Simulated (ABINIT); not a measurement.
# GaP (F-43m): G0W0 in ABINIT against the wavefunction cutoff in GW, part 2 of 2

Wanted: the cheapest wavefunction cutoff in GW that holds the gap of GaP (F-43m).

ABINIT 10.8.3; PBE and many-body steps on it, plane waves. Known limits of the many-body steps: not at the basis limit; exchange with frozen shells missing; no spin-orbit coupling; coarse k mesh.

So far. Step 2 (Screening, 4×4×4 mesh, 32 bands, screening to 106.1 eV): Local fields lower ε∞ by 8 %. On a Γ-centred mesh this coarse the value itself is usually too large, while a short band sum pulls it down. Step 5 (18 Ha): The gap on the mesh goes from 1.65 eV to 2.00 eV, a correction of +0.34 eV.

## (6) Screening, 4×4×4 mesh, 32 bands, screening to 106.1 eV

This step: RPA screening on PBE, plane waves, norm-conserving pseudopotentials.

run.abi reads:

```
acell 3*1.0 Angstrom
rprim 
  0.000000000000 2.725250000000 2.725250000000
  2.725250000000 0.000000000000 2.725250000000
  2.725250000000 2.725250000000 0.000000000000
ntypat 2
znucl 31 15
natom 2
typat 1 2
xred 
  0.000000000000 0.000000000000 0.000000000000
  0.250000000000 0.250000000000 0.250000000000
pp_dirpath "pseudos"
pseudos "Ga.upf, P.upf"
ecut 36
ngkpt 4 4 4
nshiftk 1
shiftk 0 0 0
kptopt 1
chksymbreak 0
istwfk *1
occopt 1
irdwfk 1
optdriver 3
nband 32
ecuteps 3.9
inclvkb 2
awtr 1
symchi 1
ecutwfn 27
indata_prefix "in"
outdata_prefix "out"
tmpdata_prefix "tmp"
```

Command:

```bash
> OMP_NUM_THREADS=1 mpirun -n 4 abinit run.abi > log
```

The log of the run:

```text
.Version 10.8.3 of ABINIT. v10.8.2 released Aug 2026.

 Symmetries : space group F-4 3 m (#216); Bravais cF (face-center cubic)
[... echo of the input left out ...]
== DATASET  1 ==================================================================
-   mpi_nproc: 4, omp_nthreads: 1 (-1 if OMP is not activated)

--- !DatasetInfo
iteration_state: {dtset: 1, }
dimensions: {natom: 2, nkpt: 8, mband: 32, nsppol: 1, nspinor: 1, nspden: 1, mpw: 1850, }
cutoff_energies: {ecut:  27.0, pawecutdg:  -1.0, }
[...]
--------------------------------------------------------------------------------
[... chi0 elements left out ...]
 For q-point:  0.000010 0.000020 0.000030
  dielectric constant =  17.9601
  dielectric constant without local fields =  19.5806

  Average fulfillment of the sum rule on Im[epsilon] for q-point    1 :     32.40  [%]
[... wings left out ...]
  q-point number  2        q = ( 0.250000, 0.000000, 0.000000) [r.l.u.]
--------------------------------------------------------------------------------
[... chi0 elements left out ...]
  Average fulfillment of the sum rule on Im[epsilon] for q-point    2 :     46.64  [%]

 [... 6 further q-points ...]
```

Run time: 5.2 s. Hardware: 4 MPI ranks of Arm Neoverse V1, shared host; peak memory 0.38 GiB; 20 s of CPU time.

Numbers from this step:

| Item | Value |
| --- | --- |
| ε∞ with local fields, on this mesh, along the program's q direction | 17.96 |
| the same without local fields | 19.58 |
| plasma frequency | 24.76 eV |
| plane waves in the screening matrix | 113 |

## (7) 27 Ha

This step: G0W0 on PBE, plane waves, norm-conserving pseudopotentials.

Changes to run.abi since step 6:

```diff
@@ -23,8 +23,17 @@
 irdwfk 1
-optdriver 3
+optdriver 4
 nband 32
+gwcalctyp 0
+ecutsigx 27
+symsigma 1
+nkptgw 2
+kptgw 
+  0.0000000000 0.0000000000 0.0000000000
+  0.5000000000 0.5000000000 0.0000000000
+bdgw 
+  7 13
+  8 11
 ecuteps 3.9
-inclvkb 2
-awtr 1
-symchi 1
+irdscr 1
+ppmodel 1
 ecutwfn 27
```

The log of the run:

```text
.Version 10.8.3 of ABINIT. v10.8.2 released Aug 2026.

 Symmetries : space group F-4 3 m (#216); Bravais cF (face-center cubic)
[... echo of the input left out ...]
== DATASET  1 ==================================================================
-   mpi_nproc: 4, omp_nthreads: 1 (-1 if OMP is not activated)

--- !DatasetInfo
iteration_state: {dtset: 1, }
dimensions: {natom: 2, nkpt: 8, mband: 32, nsppol: 1, nspinor: 1, nspden: 1, mpw: 1850, }
cutoff_energies: {ecut:  27.0, pawecutdg:  -1.0, }
[...]
Band     E0 <VxcDFT>   SigX SigC(E0)      Z dSigC/dE  Sig(E)    E-E0       E
[...]
10   6.010  -9.355  -5.489  -3.404   0.808  -0.238  -8.982   0.374   6.383
       11   6.179 -10.512  -6.379  -3.449   0.802  -0.247  -9.964   0.548   6.728

== END DATASET(S) ==============================================================
================================================================================

 -outvars: echo values of variables after computation  --------
           etotal      0.0000000000E+00
            nband          32
             nkpt           8
          spgroup         216
 [... the other variables as echoed above ...]

 Calculation completed.
```

Run time: 3.2 s. Hardware: 4 MPI ranks; peak memory 0.42 GiB; 13 s of CPU time.

Numbers from this step:

```
G0W0 gap on the points computed              : 1.985 eV
starting gap on the mesh                     : 1.653 eV
k of the valence top                         : 0, 0, 0
k of the conduction bottom                   : 0.5, 0.5, 0
least direct G0W0 gap on the computed points : 2.373 eV
```

Against the run before, the gap moves by −0.010 eV.

## (8) Screening, 4×4×4 mesh, 32 bands, screening to 106.1 eV

This step: RPA screening on PBE, plane waves, norm-conserving pseudopotentials.

Changes to run.abi since step 7:

```diff
@@ -23,18 +23,8 @@
 irdwfk 1
-optdriver 4
+optdriver 3
 nband 32
-gwcalctyp 0
-ecutsigx 27
-symsigma 1
-nkptgw 2
-kptgw 
-  0.0000000000 0.0000000000 0.0000000000
-  0.5000000000 0.5000000000 0.0000000000
-bdgw 
-  7 13
-  8 11
 ecuteps 3.9
-irdscr 1
-ppmodel 1
-ecutwfn 27
+inclvkb 2
+awtr 1
+symchi 1
 indata_prefix "in"
```

The log of the run:

```text
.Version 10.8.3 of ABINIT. v10.8.2 released Aug 2026.

 Symmetries : space group F-4 3 m (#216); Bravais cF (face-center cubic)
[... echo of the input left out ...]
== DATASET  1 ==================================================================
-   mpi_nproc: 4, omp_nthreads: 1 (-1 if OMP is not activated)

--- !DatasetInfo
iteration_state: {dtset: 1, }
dimensions: {natom: 2, nkpt: 8, mband: 32, nsppol: 1, nspinor: 1, nspden: 1, mpw: 2832, }
cutoff_energies: {ecut:  36.0, pawecutdg:  -1.0, }
[...]
--------------------------------------------------------------------------------
[... chi0 elements left out ...]
 For q-point:  0.000010 0.000020 0.000030
  dielectric constant =  17.9534
  dielectric constant without local fields =  19.5734

  Average fulfillment of the sum rule on Im[epsilon] for q-point    1 :     32.41  [%]
[... wings left out ...]
  q-point number  2        q = ( 0.250000, 0.000000, 0.000000) [r.l.u.]
--------------------------------------------------------------------------------
[... chi0 elements left out ...]
  Average fulfillment of the sum rule on Im[epsilon] for q-point    2 :     46.65  [%]

 [... 6 further q-points ...]
```

Elapsed: 5.1 s, on 4 MPI ranks; peak memory 0.42 GiB.

Numbers from this step:

- ε∞ with local fields, on this mesh, along the program's q direction: 17.95
- the same without local fields: 19.57
- plasma frequency: 24.76 eV
- plane waves in the screening matrix: 113

## (9) 36 Ha

This step: G0W0 on PBE, plane waves, norm-conserving pseudopotentials.

Changes to run.abi since step 8:

```diff
@@ -23,8 +23,17 @@
 irdwfk 1
-optdriver 3
+optdriver 4
 nband 32
+gwcalctyp 0
+ecutsigx 36
+symsigma 1
+nkptgw 2
+kptgw 
+  0.0000000000 0.0000000000 0.0000000000
+  0.5000000000 0.5000000000 0.0000000000
+bdgw 
+  7 13
+  8 11
 ecuteps 3.9
-inclvkb 2
-awtr 1
-symchi 1
+irdscr 1
+ppmodel 1
 indata_prefix "in"
```

The log of the run:

```text
.Version 10.8.3 of ABINIT. v10.8.2 released Aug 2026.

 Symmetries : space group F-4 3 m (#216); Bravais cF (face-center cubic)
[... echo of the input left out ...]
== DATASET  1 ==================================================================
-   mpi_nproc: 4, omp_nthreads: 1 (-1 if OMP is not activated)

--- !DatasetInfo
iteration_state: {dtset: 1, }
dimensions: {natom: 2, nkpt: 8, mband: 32, nsppol: 1, nspinor: 1, nspden: 1, mpw: 2832, }
cutoff_energies: {ecut:  36.0, pawecutdg:  -1.0, }
[...]
Band     E0 <VxcDFT>   SigX SigC(E0)      Z dSigC/dE  Sig(E)    E-E0       E
[...]
10   6.010  -9.355  -5.501  -3.403   0.808  -0.238  -8.991   0.364   6.374
       11   6.179 -10.511  -6.390  -3.449   0.802  -0.247  -9.972   0.539   6.718

== END DATASET(S) ==============================================================
================================================================================

 -outvars: echo values of variables after computation  --------
           etotal      0.0000000000E+00
            nband          32
             nkpt           8
          spgroup         216
 [... the other variables as echoed above ...]

 Calculation completed.
```

The job ended after 3.5 s (4 MPI ranks; peak memory 0.49 GiB; 14 s of CPU time).

This step gave:

```
G0W0 gap on the points computed              : 1.989 eV
starting gap on the mesh                     : 1.653 eV
k of the valence top                         : 0, 0, 0
k of the conduction bottom                   : 0.5, 0.5, 0
least direct G0W0 gap on the computed points : 2.384 eV
```

Against the run before, the gap moves by +0.004 eV.

## (10) The runs together

Times are wall times on 4 MPI ranks of Arm Neoverse V1, shared host, good to a factor of about two. A run's time includes the screening step that it read.

| run | mesh | bands | screening cutoff (eV) | DFT gap (eV) | gap on the mesh (eV) | direct (eV) | ε∞ used | time |
| --- | --- | --- | --- | --- | --- | --- | --- | --- |
| 10.8 Ha | 4×4×4 | 32 | 106.1 | 1.653 | 2.079 | 2.541 | 18.10 | 6.7 s |
| 18 Ha | 4×4×4 | 32 | 106.1 | 1.653 | 1.995 | 2.371 | 18.07 | 7.9 s |
| 27 Ha | 4×4×4 | 32 | 106.1 | 1.653 | 1.985 | 2.373 | 17.96 | 8.4 s |
| 36 Ha | 4×4×4 | 32 | 106.1 | 1.653 | 1.989 | 2.384 | 17.95 | 8.6 s |

## (11) Outcome

- 10.8 Ha: 2.079 eV
- 18 Ha: 1.995 eV
- 27 Ha: 1.985 eV
- 36 Ha: 1.989 eV
- known limits: not at the basis limit; exchange with frozen shells missing; no spin-orbit coupling; coarse k mesh

**Reading.** The setting moved: wavefunction cutoff in GW. From 10.8 Ha to 36 Ha the gap moves by −0.09 eV. It holds to 0.03 eV from 18 Ha on. Bands and screening cutoff are coupled, so a series along one setting does not show full convergence. The exchange cutoff follows the wavefunction cutoff here. Bands and cutoff are finite, so the gap is not at the basis limit. The miss can reach some tenths of an eV and take either sign; the mesh is an error of its own. In the G0W0 runs levels were corrected at 2 k points alone, so a gap called «on the mesh» is the least over those, and an edge elsewhere would be missed. The 4×4×4 mesh is coarse for this cell, which bears on the long-range parts of exchange and screening. The norm-conserving file of at least one element keeps a d shell over frozen s and p shells of the same row. Exchange with those shells is missing from the self-energy, an error of 0.3 to 0.9 eV in cases checked, whose sign depends on which edge lies on those atoms. The many-body steps are scalar-relativistic: spin-orbit coupling is not in them.

[Paths, hosts, dates, memory and timing lines, banners, echoed tables and standing remarks are left out of the program output.]

[Logs are printed without paths, hosts, clocks, repeated set-up lines and the standing remarks that a program may print on its own settings, such as how far it seeks lower states.]

[Runs of the session that timed out or met a known fault of the program may be left out.]

[Hosts, paths, dates, database ids (printed as entryN), source tags and the programs' standing remarks are cut or masked in the printed files.]

[G0W0 gaps are taken among the corrected bands and points alone; a level outside them can change the order at an edge.]

[Where the unnamed code stands beside ABINIT at settings called matched, ABINIT's density can come from a denser mesh and the files from another edition; pairs whose starting gaps differed by over 0.03 eV were left out, so agreement reads better than it is.]
